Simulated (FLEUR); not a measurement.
Computed results, one entry a study.

```
! title: Collinear magnetic orders of MnRh with FLEUR
! method: PBE; all-electron FLAPW, Dirac cores, scalar-relativistic bands (and 1 further level or step)
! program: FLEUR MaX-R8.1
! settings of one run: kmax 3.6 1/bohr, gmax 10.8 1/bohr, muffin tin radii Mn: 2.43, Rh: 2.43 bohr, lmax Mn: [10, 8], Rh: [10, 8], hist occupations, smearing width 0.03 eV, mixer Anderson, mixing 0.05, max iterations 90, stop 2.00e-5 me/bohr³, collinear spin, 10×10×10 k-mesh, mesh matched on, starting moments 3.5 0 μB
! cost: 7 runs, 5.5 min in all on 4 MPI ranks of Intel Xeon 6975P-C (Granite Rapids), shared host (the runs of this entry)
! notes: The run is spin-polarised, with a total moment of 4.12 μB a cell. Only 5 starts were tried; other patterns of signs, canted and longer-period orders were not.
! lowest state found: ferromagnetic (initial ferro +)
! largest site spin moment: 3.54 μB
! next finished state: antiferromagnetic, 17.5 meV a seeded atom higher
! energy gained by spin polarisation: 1290 meV a seeded atom
! orbital moment on the atom of largest spin, along its spin (spin–orbit run): 0.0232 μB
CELL_PARAMETERS angstrom
3.04400 0.00000 0.00000
0.00000 3.04400 0.00000
0.00000 0.00000 3.04400
ATOMIC_POSITIONS crystal
Mn 0.00000 0.00000 0.00000
Rh 0.50000 0.50000 0.50000
```

[Logs and program files are shortened in this print: banners, set-up blocks, solver, clock and traceback lines can be left out without a mark of their own.]

[Logs are printed without paths, hosts, clocks, repeated set-up lines and the standing remarks that a program may print on its own settings, such as how far it seeks lower states.]

[Hosts, paths, dates, database ids (printed as entryN), source tags and the programs' standing remarks are cut or masked in the printed files.]

[Where a cell is said to come from a database of computed structures, the database is the Materials Project.]
